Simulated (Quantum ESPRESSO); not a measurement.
# ZnSe (Stilleite): converging a phonon run, part 2 of 7

Aim: how the phonons of ZnSe (Stilleite) move with one setting, and at what cost.

Quantum ESPRESSO 7.5; DFT LDA, scalar-relativistic, plane waves, PseudoDojo norm-conserving pseudopotentials.

So far. Step 2 (A first look): A gap of 1.0 eV opens on this mesh, so the crystal is taken as an insulator; the start stands at -3.5 GPa. Step 4 (Ground state): The cell stands at 0 GPa, close enough for phonons. The relaxed cell has a = 5.567 Å (conventional setting).

## (5) Linear response at Γ

At q = 0 one unit cell holds all displacements; symmetry groups them into irreducible representations that are solved one by one. The response to a field gives ε∞ and the Born charges, which polar modes need.

The input, ph.in:

```
phonons
&inputph
   prefix = 'x'
   outdir = './tmp'
   fildyn = 'g.dyn'
   tr2_ph = 1.0d-18
   epsil = .true.
/
0.000000000000 0.000000000000 0.000000000000
```

Started as:

```console
OMP_NUM_THREADS=1 mpirun -n 4 ph.x -nk 4 -in ph.in > ph.out
```

Output:

```text
[banners, grids, parts of the stress and lines that vanish by symmetry left out]
[banner, memory and clock lines left out]
Program PHONON v.7.5

     ./tmp/x.save/

     IMPORTANT: XC functional enforced from input :
     Exchange-correlation= PW
                           (   1   4   0   0   0   0   0)
     Any further DFT definition will be discarded
     Please, verify this is what you really want

     G-vector sticks info

     Reading collected, re-writing distributed wavefunctions in ./tmp/

     Number and degeneracy of irreps per q-point
       N         xq(1)         xq(2)         xq(3)   N irreps
       1   0.000000000   0.000000000   0.000000000       2
        3   3

     Calculation of q =    0.0000000   0.0000000   0.0000000

     phonons

     bravais-lattice index     =            0
     lattice parameter (alat)  =       7.4383  a.u.
     unit-cell volume          =     291.0069 (a.u.)^3
     number of atoms/cell      =            2
     number of atomic types    =            2
     kinetic-energy cut-off    =      86.0000  Ry
     charge density cut-off    =     344.0000  Ry
     convergence threshold     =      1.0E-18
     beta                      =       0.7000
     number of iterations used =            4
     Exchange-correlation= PW
                           (   1   4   0   0   0   0   0)

     celldm(1)=    7.43828  celldm(2)=    0.00000  celldm(3)=    0.00000
     celldm(4)=    0.00000  celldm(5)=    0.00000  celldm(6)=    0.00000

     crystal axes: (cart. coord. in units of alat)
               a(1) = ( -0.7071  0.0000  0.7071 )
               a(2) = (  0.0000  0.7071  0.7071 )
               a(3) = ( -0.7071  0.7071  0.0000 )

     reciprocal axes: (cart. coord. in units 2 pi/alat)
               b(1) = ( -0.7071 -0.7071  0.7071 )
               b(2) = (  0.7071  0.7071  0.7071 )
               b(3) = ( -0.7071  0.7071 -0.7071 )

     Atoms inside the unit cell:

     Cartesian axes

     site n.  atom      mass           positions (alat units)
        1  Zn     65.3800   tau(    1) = (    0.00000    0.00000    0.00000  )
        2  Se     78.9710   tau(    2) = (   -0.35355    0.35355    0.35355  )

     Computing dynamical matrix for
                    q = (   0.0000000   0.0000000   0.0000000 )

     25 Sym.Ops. (with q -> -q+G )

     G cutoff =  482.1078  (  31283 G-vectors)     FFT grid: ( 45, 45, 45)
     number of k points=    29
                       cart. coord. in units 2pi/alat
        k(    1) = (   0.0000000   0.0000000   0.0000000), wk =   0.0039062
        k(    2) = (  -0.0883883   0.0883883  -0.0883883), wk =   0.0312500
        k(    3) = (  -0.1767767   0.1767767  -0.1767767), wk =   0.0312500
        [... further k-points left out ...]

     PseudoPot. # 1 for Zn read from file:
     ./pseudo/Zn.upf
     Pseudo is Norm-conserving + core correction, Zval = 20.0
     Using radial grid of 1296 points,  6 beta functions with:
                l(1) =   0
                l(2) =   0
                l(3) =   1
                l(4) =   1
                l(5) =   2
                l(6) =   2

     PseudoPot. # 2 for Se read from file:
     ./pseudo/Se.upf
     Pseudo is Norm-conserving + core correction, Zval = 16.0
     Using radial grid of 1198 points,  6 beta functions with:
                l(1) =   0
                l(2) =   0
                l(3) =   1
                l(4) =   1
                l(5) =   2
                l(6) =   2

     Mode symmetry, T_d (-43m)  point group:

     Electric field:
     Dielectric constant
     Born effective charges as d Force / d E

     Atomic displacements:
     There are    2 irreducible representations

     Representation     1      3 modes -  To be done

     Representation     2      3 modes -  To be done

     Alpha used in Ewald sum =   2.8000

     Electric Fields Calculation

      iter #   1   av.it.:   8.7
      thresh= 1.000E-02 alpha_mix =  0.700 |ddv_scf|^2 =  1.339E-07

      iter #   2   av.it.:  16.6
      thresh= 3.659E-05 alpha_mix =  0.700 |ddv_scf|^2 =  1.061E-08

      iter #   3   av.it.:  16.4
      thresh= 1.030E-05 alpha_mix =  0.700 |ddv_scf|^2 =  3.775E-10

      iter #   4   av.it.:  16.5
      thresh= 1.943E-06 alpha_mix =  0.700 |ddv_scf|^2 =  5.371E-12

      iter #   5   av.it.:  16.2
      thresh= 2.318E-07 alpha_mix =  0.700 |ddv_scf|^2 =  1.922E-13

      iter #   6   av.it.:  16.8
      thresh= 4.384E-08 alpha_mix =  0.700 |ddv_scf|^2 =  6.957E-16

      iter #   7   av.it.:  17.0
      thresh= 2.638E-09 alpha_mix =  0.700 |ddv_scf|^2 =  1.915E-17

      iter #   8   av.it.:  17.3
      thresh= 4.376E-10 alpha_mix =  0.700 |ddv_scf|^2 =  5.785E-20

     End of electric fields calculation

          Dielectric constant in cartesian axis

          (       8.347850934       0.000000000      -0.000000000 )
          (       0.000000000       8.347850934      -0.000000000 )
          (      -0.000000000      -0.000000000       8.347850934 )

          Effective charges (d Force / dE) in cartesian axis without acoustic sum rule applied (asr)

           atom    1  Zn    Mean Z*:        1.97893
      Ex  (        1.97893        0.00000       -0.00000 )
      Ey  (       -0.00000        1.97893        0.00000 )
      Ez  (       -0.00000        0.00000        1.97893 )
           atom    2  Se    Mean Z*:       -2.03014
      Ex  (       -2.03014        0.00000        0.00000 )
      Ey  (        0.00000       -2.03014        0.00000 )
      Ez  (       -0.00000        0.00000       -2.03014 )

          Effective charges Sum: Mean:       -0.05121
             -0.05121       -0.00000       -0.00000
              0.00000       -0.05121        0.00000
              0.00000        0.00000       -0.05121

          Effective charges (d Force / dE) in cartesian axis with asr applied:
           atom    1  Zn    Mean Z*:        2.00453
      E*x (        2.00453       -0.00000       -0.00000 )
      E*y (       -0.00000        2.00453        0.00000 )
      E*z (       -0.00000        0.00000        2.00453 )
           atom    2  Se    Mean Z*:       -2.00453
      E*x (       -2.00453        0.00000        0.00000 )
      E*y (        0.00000       -2.00453       -0.00000 )
      E*z (        0.00000       -0.00000       -2.00453 )

     Representation #   1 modes #   1   2   3

     Self-consistent Calculation

      iter #   1   av.it.:  10.3
      thresh= 1.000E-02 alpha_mix =  0.700 |ddv_scf|^2 =  4.903E-06

      iter #   2   av.it.:  16.7
      thresh= 2.214E-04 alpha_mix =  0.700 |ddv_scf|^2 =  1.161E-06

      iter #   3   av.it.:  16.1
      thresh= 1.078E-04 alpha_mix =  0.700 |ddv_scf|^2 =  7.156E-10

      iter #   4   av.it.:  16.4
      thresh= 2.675E-06 alpha_mix =  0.700 |ddv_scf|^2 =  1.051E-11

      iter #   5   av.it.:  16.7
      thresh= 3.242E-07 alpha_mix =  0.700 |ddv_scf|^2 =  3.090E-13

      iter #   6   av.it.:  16.8
      thresh= 5.559E-08 alpha_mix =  0.700 |ddv_scf|^2 =  3.620E-15

[...]
End of self-consistent calculation

     Convergence has been achieved

     Representation #   2 modes #   4   5   6

     Self-consistent Calculation

[...]
iter #   3   av.it.:  16.8
      thresh= 9.214E-05 alpha_mix =  0.700 |ddv_scf|^2 =  2.802E-09

      iter #   4   av.it.:  17.2
      thresh= 5.294E-06 alpha_mix =  0.700 |ddv_scf|^2 =  3.633E-10

      iter #   5   av.it.:  16.9
      thresh= 1.906E-06 alpha_mix =  0.700 |ddv_scf|^2 =  1.662E-12

      iter #   6   av.it.:  17.3
      thresh= 1.289E-07 alpha_mix =  0.700 |ddv_scf|^2 =  7.542E-15

      iter #   7   av.it.:  17.1
      thresh= 8.685E-09 alpha_mix =  0.700 |ddv_scf|^2 =  2.265E-16

      iter #   8   av.it.:  17.6
      thresh= 1.505E-09 alpha_mix =  0.700 |ddv_scf|^2 =  2.106E-18

      iter #   9   av.it.:  17.6
      thresh= 1.451E-10 alpha_mix =  0.700 |ddv_scf|^2 =  6.740E-20

     End of self-consistent calculation

     Convergence has been achieved

     Number of q in the star =    1
     List of q in the star:
          1   0.000000000   0.000000000   0.000000000

          Dielectric constant in cartesian axis

          (       8.347850934       0.000000000      -0.000000000 )
          (       0.000000000       8.347850934      -0.000000000 )
          (      -0.000000000      -0.000000000       8.347850934 )

          Effective charges (d Force / dE) in cartesian axis without acoustic sum rule applied (asr)

           atom    1  Zn    Mean Z*:        1.97893
      Ex  (        1.97893        0.00000       -0.00000 )
      Ey  (       -0.00000        1.97893        0.00000 )
      Ez  (       -0.00000        0.00000        1.97893 )
           atom    2  Se    Mean Z*:       -2.03014
      Ex  (       -2.03014        0.00000        0.00000 )
      Ey  (        0.00000       -2.03014        0.00000 )
      Ez  (       -0.00000        0.00000       -2.03014 )

          Effective charges Sum: Mean:       -0.05121
             -0.05121       -0.00000       -0.00000
              0.00000       -0.05121        0.00000
              0.00000        0.00000       -0.05121

          Effective charges (d Force / dE) in cartesian axis with asr applied:
           atom    1  Zn    Mean Z*:        2.00453
      E*x (        2.00453       -0.00000       -0.00000 )
      E*y (       -0.00000        2.00453        0.00000 )
      E*z (       -0.00000        0.00000        2.00453 )
           atom    2  Se    Mean Z*:       -2.00453
      E*x (       -2.00453        0.00000        0.00000 )
      E*y (        0.00000       -2.00453       -0.00000 )
      E*z (        0.00000       -0.00000       -2.00453 )

     Diagonalizing the dynamical matrix

     q = (    0.000000000   0.000000000   0.000000000 )

 **************************************************************************
     freq (    1) =      -0.047023 [THz] =      -1.568519 [cm-1]
     freq (    2) =      -0.047023 [THz] =      -1.568519 [cm-1]
     freq (    3) =      -0.047023 [THz] =      -1.568519 [cm-1]
     freq (    4) =       6.574390 [THz] =     219.298054 [cm-1]
     freq (    5) =       6.574390 [THz] =     219.298054 [cm-1]
     freq (    6) =       6.574390 [THz] =     219.298054 [cm-1]
 **************************************************************************

     Mode symmetry, T_d (-43m)  point group:

     freq (   1-   3) =         -1.6  [cm-1]   --> T_2  G_15 P_4   I+R
     freq (   4-   6) =        219.3  [cm-1]   --> T_2  G_15 P_4   I+R
```

Run time: 7.3 min. Hardware: 4 MPI ranks of Arm Neoverse V1, shared host; 29 min of CPU time.

Read from the output:

```yaml
miss_of_the_charge_sum_rule: 0.05121 e
largest_acoustic_frequency_at_the_zone_centre_before_the_sum_rule: -1.57 cm⁻¹
highest_optical_zone_centre_mode_no_lo_to_term: 219.3 cm⁻¹
lowest_optical_zone_centre_mode: 219.3 cm⁻¹
mean_high_frequency_dielectric_constant: 8.348
largest_born_charge_in_size_third_of_the_trace: 2.030 e
```

Born charge (rows field, columns displacement), before the sum rule (e), principal values of the symmetric part by kind of site:

| atom | atoms with these values | low | middle | high | mean |
| --- | --- | --- | --- | --- | --- |
| Zn1 | 1 | 1.98 | 1.98 | 1.98 | 1.98 |
| Se2 | 1 | -2.03 | -2.03 | -2.03 | -2.03 |

In full for Se2:

```
-2.03  0.00  0.00
 0.00 -2.03  0.00
 0.00  0.00 -2.03
```

High-frequency dielectric tensor:

```
8.35 0.00 0.00
0.00 8.35 0.00
0.00 0.00 8.35
```

The acoustic modes at Γ come out as far as 1.6 cm⁻¹ from zero, where they should vanish, a small numerical error; the Born charges miss their sum rule by 0.051 e, too much: mesh or cutoff is short for the field response.

## (6) Modes with the sum rule

A rigid shift of the crystal must cost nothing, but grids and finite bases break this; the acoustic sum rule is imposed before the matrix is diagonalised again. With Born charges the intensities follow, and the static dielectric tensor.

The input, dynmat.in:

```
&input
   fildyn = 'g.dyn'
   asr = 'simple'
   fileig = 'dynmat.eig'
   lperm = .true.
/
```

Started as:

```console
dynmat.x -in dynmat.in > dynmat.out
```

Output:

```text
[banner, memory and clock lines left out]
Program DYNMAT v.7.5

     Reading Dynamical Matrix from file g.dyn
     ...Force constants read
     ...epsilon and Z* read
     A direction for q was not specified:TO-LO splitting will be absent

     Polarizability (A^3 units)
     multiply by 0.289915 for Clausius-Mossotti correction
        25.214891    0.000000   -0.000000
         0.000000   25.214891   -0.000000
        -0.000000   -0.000000   25.214891

     IR activities are in (D/A)^2/amu units

# mode   [cm-1]    [THz]      IR
    1     -0.00   -0.0000    0.0000
    2     -0.00   -0.0000    0.0000
    3      0.00    0.0000    0.0000
    4    219.30    6.5744    2.5918
    5    219.30    6.5744    2.5918
    6    219.30    6.5744    2.5918

Electronic dielectric permittivity tensor (relative, adimensional)
         8.347851    0.000000   -0.000000
         0.000000    8.347851   -0.000000
        -0.000000   -0.000000    8.347851

 ... with zone-center polar mode contributions
        11.013310    0.000000   -0.000000
         0.000000   11.013310   -0.000000
        -0.000000   -0.000000   11.013310
```

Elapsed: 0.46 s, on 1 thread.

Read from the output:

* mean static dielectric constant: 11.01

Unit eigenvectors of the mass-weighted matrix after the sum rule; no LO-TO term. The modes at Γ (shares of kinetic energy by element, %):

| mode | frequency (cm⁻¹) | symmetry | Zn % | Se % |
| --- | --- | --- | --- | --- |
| 1 | 0.0 | acoustic | 45 | 55 |
| 2 | 0.0 | acoustic | 45 | 55 |
| 3 | 0.0 | acoustic | 45 | 55 |
| 4 | 219.3 | T2 | 55 | 45 |
| 5 | 219.3 | T2 | 55 | 45 |
| 6 | 219.3 | T2 | 55 | 45 |

Displacements in mode 5 (219.3 cm⁻¹), the largest set to 1:
```
Zn1  0.00  1.00  0.00
Se2  0.00 -0.83  0.00
```

Degenerate modes summed, no LO-TO term. Lines of the infrared spectrum (strongest = 100):

| position (cm⁻¹) | lines merged | label | IR intensity, relative |
| --- | --- | --- | --- |
| 219 | 3 | T2 | 100 |

Static dielectric tensor (ions relaxed, fixed cell):

```
11.01  0.00  0.00
 0.00 11.01  0.00
 0.00  0.00 11.01
```

The rule moves no optical mode by more than 0.1 cm⁻¹.

## (7) The LO-TO splitting (1 0 0)

A longitudinal polar mode sets up a macroscopic field that stiffens it; the term hangs on the direction from which q goes to zero.

The input, dynmat.in:

```
&input
   fildyn = 'g.dyn'
   asr = 'simple'
   fileig = 'dynmat.eig'
   q(1) = 1.0
   q(2) = 0.0
   q(3) = 0.0
/
```

Started as:

```console
dynmat.x -in dynmat.in > dynmat.out
```

Output:

```text
[banner, memory and clock lines left out]
Program DYNMAT v.7.5

     Reading Dynamical Matrix from file g.dyn
     ...Force constants read
     ...epsilon and Z* read

     Polarizability (A^3 units)
     multiply by 0.289915 for Clausius-Mossotti correction
        25.214891    0.000000   -0.000000
         0.000000   25.214891   -0.000000
        -0.000000   -0.000000   25.214891

     IR activities are in (D/A)^2/amu units

# mode   [cm-1]    [THz]      IR
    1     -0.00   -0.0000    0.0000
    2     -0.00   -0.0000    0.0000
    3      0.00    0.0000    0.0000
    4    219.30    6.5744    2.5918
    5    219.30    6.5744    2.5918
    6    251.89    7.5515    2.5918
```

Elapsed: 0.45 s, on 1 thread.

This step gave:

```
highest mode moved by the LO-TO term : 251.9 cm⁻¹
```

Zone-centre frequencies as printed; negative means imaginary. Modes:

| mode | frequency (cm⁻¹) |
| --- | --- |
| 1 | 0 |
| 2 | 0 |
| 3 | 0 |
| 4 | 219.3 |
| 5 | 219.3 |
| 6 | 251.9 |

The field moves one mode, from 219 to 252 cm⁻¹; the others stay.

## (8) Self-consistent run for the response, cutoff 30 Ry

Energy, stress and frequencies converge at unlike rates, so the cutoff is scanned on the frequencies themselves.

The input, scf.in:

```
&control
   calculation = 'scf'
   prefix = 'x'
   outdir = './tmp'
   pseudo_dir = './pseudo'
   tprnfor = .true.
   tstress = .true.
/
&system
   ibrav = 0
   nat = 2
   ntyp = 2
   ecutwfc = 30.0
   occupations = 'fixed'
   nbnd = 20
/
&electrons
   conv_thr = 1.0d-12
   mixing_beta = 0.7
   electron_maxstep = 100
/
ATOMIC_SPECIES
 Zn     65.3800  Zn.upf
 Se     78.9710  Se.upf
CELL_PARAMETERS angstrom
    -2.783292649    0.000000000    2.783292649
     0.000000000    2.783292649    2.783292649
    -2.783292649    2.783292649    0.000000000
ATOMIC_POSITIONS crystal
 Zn     0.000000000   0.000000000   0.000000000
 Se     0.250000000   0.250000000   0.250000000
K_POINTS automatic
 8 8 8 0 0 0
```

Started as:

```console
OMP_NUM_THREADS=1 mpirun -n 4 pw.x -nk 4 -in scf.in > scf.out
```

Output:

```text
[banners, grids, parts of the stress and lines that vanish by symmetry left out]
[banner, memory and clock lines left out]
Program PWSCF v.7.5

[...]
kinetic-energy cutoff     =      30.0000  Ry
     charge density cutoff     =     120.0000  Ry
     scf convergence threshold =      1.0E-12
[...]
Exchange-correlation= SLA  PW   NOGX NOGC
                           (   1   4   0   0   0   0   0)
[...]
24 Sym. Ops. (no inversion) found
[...]
number of k points=    29
[...]
End of self-consistent calculation
[...]
highest occupied, lowest unoccupied level (ev):     8.5634    8.5517
!    total energy              =    -633.44221751 Ry
[...]
convergence has been achieved in  12 iterations
[...]
atom    1 type  1   force =     0.00000000    0.00000000   -0.00000000
     atom    2 type  2   force =    -0.00000000    0.00000000   -0.00000000
     Total force =     0.000000     Total SCF correction =     0.000000
[...]
total   stress  (Ry/bohr**3)                   (kbar)     P=   -31034.64
[...]
XML data file, charge density, pseudopotentials, collected wavefunctions
```

Wall time 2.8 s (4 MPI ranks); 11 s of CPU time.

## (9) Linear response at Γ, cutoff 30 Ry

It starts from a fresh copy of the ground state of step 8.

ph.in, as its differences from that of step 5:

```diff
@@ -4,3 +4,3 @@
    outdir = './tmp'
-   fildyn = 'g.dyn'
+   fildyn = 's.dyn'
    tr2_ph = 1.0d-18
```

Started as:

```console
OMP_NUM_THREADS=1 mpirun -n 4 ph.x -nk 4 -in ph.in > ph.out
```

Output:

```text
[banners, grids, parts of the stress and lines that vanish by symmetry left out]
[banner, memory and clock lines left out]
Program PHONON v.7.5

[...]
Exchange-correlation= PW
                           (   1   4   0   0   0   0   0)
[...]
kinetic-energy cut-off    =      30.0000  Ry
     charge density cut-off    =     120.0000  Ry
     convergence threshold     =      1.0E-18
[...]
Exchange-correlation= PW
                           (   1   4   0   0   0   0   0)
[...]
q = (   0.0000000   0.0000000   0.0000000 )
     25 Sym.Ops. (with q -> -q+G )
     G cutoff =  168.1771  (   6423 G-vectors)     FFT grid: ( 25, 25, 25)
     number of k points=    29
[...]
Mode symmetry, T_d (-43m)  point group:
[...]
Dielectric constant
[...]
End of electric fields calculation
          Dielectric constant in cartesian axis
          (  402033.557516717      -0.000000000      -0.000000000 )
[...]
Ey  (        0.00000       16.11175        0.00000 )
      Ez  (       -0.00000       -0.00000       16.11175 )
           atom    2  Se    Mean Z*:      -11.98610
      Ex  (      -11.98610        0.00000       -0.00000 )
      Ey  (       -0.00000      -11.98610       -0.00000 )
      Ez  (       -0.00000       -0.00000      -11.98610 )
          Effective charges Sum: Mean:        4.12565
[...]
Effective charges (d Force / dE) in cartesian axis with asr applied:
           atom    1  Zn    Mean Z*:       14.04892
[...]
atom    2  Se    Mean Z*:      -14.04892
[...]
q = (    0.000000000   0.000000000   0.000000000 )
[...]
freq (    1) =      -2.680793 [THz] =     -89.421645 [cm-1]
     freq (    2) =      -2.680793 [THz] =     -89.421645 [cm-1]
     freq (    3) =      -2.680793 [THz] =     -89.421645 [cm-1]
     freq (    4) =      11.377722 [THz] =     379.519942 [cm-1]
     freq (    5) =      11.377722 [THz] =     379.519942 [cm-1]
     freq (    6) =      11.377722 [THz] =     379.519942 [cm-1]
[...]
Mode symmetry, T_d (-43m)  point group:
     freq (   1-   3) =        -89.4  [cm-1]   --> T_2  G_15 P_4   I+R
     freq (   4-   6) =        379.5  [cm-1]   --> T_2  G_15 P_4   I+R
```

Run time: 86 s. Hardware: 4 MPI ranks; 5.7 min of CPU time.

## (10) Self-consistent run for the response, cutoff 43 Ry

scf.in, as its differences from that of step 8:

```diff
@@ -12,3 +12,3 @@
    ntyp = 2
-   ecutwfc = 30.0
+   ecutwfc = 43.0
    occupations = 'fixed'
```

Started as:

```console
OMP_NUM_THREADS=1 mpirun -n 4 pw.x -nk 4 -in scf.in > scf.out
```

Output:

```text
[banners, grids, parts of the stress and lines that vanish by symmetry left out]
[banner, memory and clock lines left out]
Program PWSCF v.7.5

[...]
kinetic-energy cutoff     =      43.0000  Ry
     charge density cutoff     =     172.0000  Ry
     scf convergence threshold =      1.0E-12
[...]
Exchange-correlation= SLA  PW   NOGX NOGC
                           (   1   4   0   0   0   0   0)
[...]
24 Sym. Ops. (no inversion) found
[...]
number of k points=    29
[...]
End of self-consistent calculation
[...]
highest occupied, lowest unoccupied level (ev):     8.8364    9.8003
!    total energy              =    -655.53588760 Ry
[...]
convergence has been achieved in  11 iterations
[...]
atom    1 type  1   force =     0.00000000    0.00000000   -0.00000000
     atom    2 type  2   force =    -0.00000000    0.00000000   -0.00000000
     Total force =     0.000000     Total SCF correction =     0.000000
[...]
total   stress  (Ry/bohr**3)                   (kbar)     P=   -10764.33
[...]
XML data file, charge density, pseudopotentials, collected wavefunctions
```

Run time: 3.8 s. Hardware: 4 MPI ranks.

(Part 2 of 7 ends here.)

[Host names and launcher messages were left out of these logs when they were recorded.]

[Logs are printed without paths, hosts, clocks, repeated set-up lines and the standing remarks that a program may print on its own settings, such as how far it seeks lower states.]

[Hosts, paths, dates, database ids (printed as entryN), source tags and the programs' standing remarks are cut or masked in the printed files.]
